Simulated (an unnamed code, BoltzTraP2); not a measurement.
# Carriers in Sr2HN, part 5 of 5

Aim: where do the bands of Sr2HN have their extrema, how heavy are electrons and holes, and what Seebeck coefficient follows?

unnamed code; DFT PBEsol, scalar-relativistic, plane waves, PAW.

So far. Step 8 (Effective masses): The refined gap is 1.751 eV, 98 meV under the value on the ground-state mesh, which misses an extremum. Step 9 (Boltzmann transport at constant relaxation time): The thermal density-of-states mass of electrons, 1.5 mₑ, agrees with 1.4 mₑ from the curvature and the valley count.

**10. The same bands in BoltzTraP2**

BoltzTraP2 reads the same dense bands, as an independent check.

This step: DFT PBEsol, scalar-relativistic, plane waves, PAW; rigid bands, constant relaxation time (BoltzTraP2 26.3.1).

On the command line:

```console
$ btp2 -vv -n 2 interpolate -m 5 -e -0.1 -E 0.1 boltztrap.boltztrap
$ btp2 -vv -n 2 integrate interpolation.bt2 250:800:250
```

Numbers of over 12 decimals in the logs are rounded to 6 here.

Log:

```text
[... loader messages cut ...]
INFO    │ successfully loaded a VASP calculation
INFO    │ Fermi energy: 0.293253
INFO    │ Number of independent second-order linear response tensors: 2
INFO    │ Nvalence (before BANDANA) = 26.0
INFO    │ BANDANA output
INFO    │ 10 0.201744 0.242603 True
INFO    │ 11 0.239770 0.258106 True
INFO    │ 12 0.251905 0.261084 True
INFO    │ 13 0.325420 0.423013 True
INFO    │ 14 0.351473 0.439996 True
INFO    │ 15 0.383791 0.447906 True
INFO    │ Nvalence (after BANDANA chops off low and high lying bands) = 6.0
INFO    │ there are 580 irreducible k points in the input
INFO    │ 2900 irreducible k points have been requested
INFO    │ 12 unique rotations
INFO    │ 34800 total k points in the sphere
INFO    │ 3052 irreducible k points have been generated
INFO    │ the interpolation took 0.988 s
INFO    │ about to save the results to <dir>
INFO    │ saving the results took 0.0955 s
INFO    │ successfully loaded a BT2 calculation
INFO    │ Fermi energy: 0.293253
INFO    │ sucessfully loaded interpolation.bt2
INFO    │ rebuilding the bands took 0.675 s
INFO    │ computing the DOS took 0.397 s
INFO    │ smoothing the DOS took 0.000643 s
INFO    │ Temperatures: [250. 500. 750.]
INFO    │ Fermi level from DFT: 0.293253
INFO    │ Refined Fermi level: 0.293479
INFO    │ Intrinsic chemical potential for each T: [0.29347896 0.29347896 0.29347896]
INFO    │ Chemical potentials: [0.22368892 0.22408434 0.22447975 0.22487516 0.22527057 0.22566598
INFO    │  ...
INFO    │ computing the FD moments took 0.123 s
INFO    │ trace output file: interpolation.trace
INFO    │ conductivity/seebeck output file: interpolation.condtens
INFO    │ Hall coefficient output file: interpolation.halltens
INFO    │ JSON output file: interpolation.btj
```

The job ended after 5.2 s (2 threads of Arm Neoverse V2, shared host; peak memory 0.65 GiB).

Resolved: 1.6 or more steps of the interpolation mesh to the thermal or Fermi wavevector, and some 400 points in the thermal shell; interpolated between the rows of .condtens and .halltens to the stated doping; y agrees with x. Transport, by row:

```
T (K)  doping (cm^-3, + holes)  mu - E_VBM (eV)  S x (uV/K)  S z (uV/K)  sigma/tau x (1/(Ω m s))  sigma/tau z (1/(Ω m s))  kappa_e/tau x (W/(m K s))  kappa_e/tau z (W/(m K s))  R_H xyz, B along z (cm³/C)  resolved by the mesh
  250                 -1.00e21            1.955       -47.9       -27.5                  3.50e19                  2.04e19                    2.17e14                    1.14e14                    -0.00515                   yes
  250                 -3.00e20            1.851       -85.8       -74.4                  1.22e19                  8.97e18                    6.83e13                    4.66e13                     -0.0171                   yes
  250                 -1.00e20            1.794      -146.5      -137.9                  4.29e18                  3.39e18                    2.21e13                    1.62e13                     -0.0516                   yes
  250                 -3.00e19            1.755      -235.1      -227.5                  1.32e18                  1.07e18                    6.38e12                    4.81e12                      -0.172                   yes
  250                 -1.00e19            1.727        -325      -316.8                  4.45e17                  3.65e17                    2.09e12                    1.61e12                      -0.517                   yes
  250                 -1.00e18            1.676      -521.2      -512.3                  4.47e16                  3.69e16                    2.07e11                    1.61e11                       -5.18                   yes
  250                  1.00e18           0.1587       836.7       812.9                  4.58e15                  3.11e15                    1.61e10                     6.86e9                        4.85                   yes
  250                  1.00e19           0.1091       638.5       614.6                  4.58e16                  3.10e16                    1.63e11                    6.90e10                       0.485                   yes
  250                  3.00e19           0.0853       544.1         520                  1.37e17                  9.29e16                    4.89e11                    2.07e11                       0.161                   yes
  250                  1.00e20           0.0591       440.8       416.6                  4.55e17                  3.08e17                    1.63e12                    6.84e11                      0.0483                   yes
  250                  3.00e20           0.0348       347.6       322.9                  1.35e18                  9.06e17                    4.82e12                    2.00e12                      0.0159                   yes
  250                  1.00e21           0.0065       248.3       221.6                  4.30e18                  2.84e18                    1.55e13                    6.19e12                     0.00466                   yes
  500                 -1.00e21            1.936       -98.8       -64.8                  3.32e19                  1.81e19                    3.83e14                    1.86e14                    -0.00521                   yes
  500                 -3.00e20             1.83      -157.6      -132.1                  1.14e19                  7.68e18                    1.23e14                    6.67e13                     -0.0173                   yes
  500                 -1.00e20            1.761      -234.9        -213                  3.99e18                  2.87e18                    4.08e13                    2.32e13                     -0.0519                   yes
  500                 -3.00e19            1.701      -331.8      -311.3                  1.22e18                  8.97e17                    1.21e13                    7.05e12                      -0.173                   yes
  500                 -1.00e19            1.651      -424.4      -404.2                  4.08e17                  3.03e17                    4.03e12                    2.36e12                       -0.52                   yes
  500                 -1.00e18             1.55      -621.8      -601.9                  4.09e16                  3.04e16                    4.02e11                    2.35e11                        -5.2                   yes
  500                  1.00e18           0.3683       918.5       866.4                  3.26e15                  1.62e15                    2.27e10                     5.86e9                        8.15                   yes
  500                  1.00e19           0.2691       720.2       668.1                  3.26e16                  1.62e16                    2.28e11                    5.99e10                       0.814                   yes
  500                  3.00e19           0.2217       625.5       573.5                  9.78e16                  4.86e16                    6.84e11                    1.80e11                       0.272                   yes
  500                  1.00e20           0.1697       521.9       469.7                  3.26e17                  1.61e17                    2.28e12                    6.00e11                      0.0817                   yes
  500                  3.00e20           0.1218       427.6       374.9                  9.72e17                  4.78e17                    6.84e12                    1.80e12                      0.0275                   yes
  500                  1.00e21           0.0681       324.9       270.8                  3.19e18                  1.54e18                    2.28e13                    6.01e12                     0.00847                   yes
  750                 -1.00e21            1.908      -140.4      -106.4                  3.04e19                  1.57e19                    4.63e14                    2.37e14                    -0.00533                   yes
  750                 -3.00e20            1.792      -215.4      -181.8                  1.03e19                  6.23e18                    1.56e14                    7.92e13                     -0.0177                   yes
  750                 -1.00e20            1.707      -299.3      -267.2                  3.57e18                  2.28e18                    5.32e13                    2.72e13                     -0.0532                   yes
  750                 -3.00e19            1.623      -398.9      -367.5                  1.09e18                  7.10e17                    1.61e13                    8.24e12                      -0.177                   yes
  750                 -1.00e19            1.551      -492.4      -461.1                  3.64e17                  2.39e17                    5.37e12                    2.75e12                      -0.531                   yes
  750                 -1.00e18            1.401      -690.2        -659                  3.64e16                  2.40e16                    5.35e11                    2.74e11                       -5.31                   yes
  750                  1.00e18           0.5869       955.2       905.4                  2.95e15                  1.14e15                    2.70e10                     9.61e9                        11.9                   yes
  750                  1.00e19           0.4381       757.1       707.5                  2.95e16                  1.14e16                    2.74e11                    9.90e10                        1.19                   yes
  750                  3.00e19            0.367       662.5       612.9                  8.84e16                  3.42e16                    8.25e11                    2.99e11                       0.398                   yes
  750                  1.00e20            0.289       558.8       509.2                  2.94e17                  1.14e17                    2.75e12                    9.99e11                        0.12                   yes
  750                  3.00e20           0.2174       464.2       414.6                  8.82e17                  3.39e17                    8.27e12                    3.01e12                      0.0401                   yes
  750                  1.00e21           0.1377       360.8       311.1                  2.92e18                  1.10e18                    2.76e13                    1.01e13                      0.0123                   yes
```

**11. Summary of results**

| Property | Result |
| --- | --- |
| gap | 1.751 eV, indirect |
| valence-band maximum | k = (0.27, 0.5, 0.73) |
| conduction-band minimum | L |
| electron masses (mₑ) | 0.401, 0.757, 1 |
| electron valleys | 3 |
| hole masses (mₑ) | 3.36, 3.74, 4.53 |
| hole valleys | 6 |
| Seebeck coefficient at 300 K, n-type 1e19 cm⁻³ (x, y, z) | -350, -350, -340 µV/K |
| Seebeck coefficient at 300 K, p-type 1e19 cm⁻³ (x, y, z) | 662, 662, 631 µV/K |

**Reading.** Sr2HN has an indirect gap of 1.75 eV at this level, from k = (0.27, 0.5, 0.73) to L, with conductivity masses of 0.62 mₑ (from the curvature) for electrons and 3.8 mₑ for holes. The conduction valley is anisotropic: its heaviest mass is 2.5 times its lightest. At 1e20 cm⁻³ and 300 K the power factor over τ is larger for electrons, by a factor of 1.4; equal relaxation times are assumed, which favours heavy bands. Between 1e17 and 1e18 cm⁻³ the Seebeck coefficient of holes falls by 198 µV/K, the (k/e) ln 10 = 198 µV/K a decade of a non-degenerate gas. At 300 K and 1e18 cm⁻³ the holes give a Lorenz number of 1.22e-8 V²/K², against 1.86e-8 for one parabolic band: bands that are flat along one direction or narrow against kT pull it down (1.49e-8 in two dimensions). Holes this heavy tend to trap themselves as small polarons, for which band transport fails. Semilocal functionals usually give gaps that are too small, and light masses that are too light along with them. Spin–orbit coupling is left out, which can shift and split bands of the heavier elements. Heavy hole masses rest on level differences of a few meV, which the changing plane-wave count disturbs at this cutoff; they can be off by a quarter.

[Launcher and loader lines and one remark on files are left out of these logs.]

[Logs are printed without paths, hosts, clocks, repeated set-up lines and the standing remarks that a program may print on its own settings, such as how far it seeks lower states.]

[Hosts, paths, dates, database ids (printed as entryN), source tags and the programs' standing remarks are cut or masked in the printed files.]
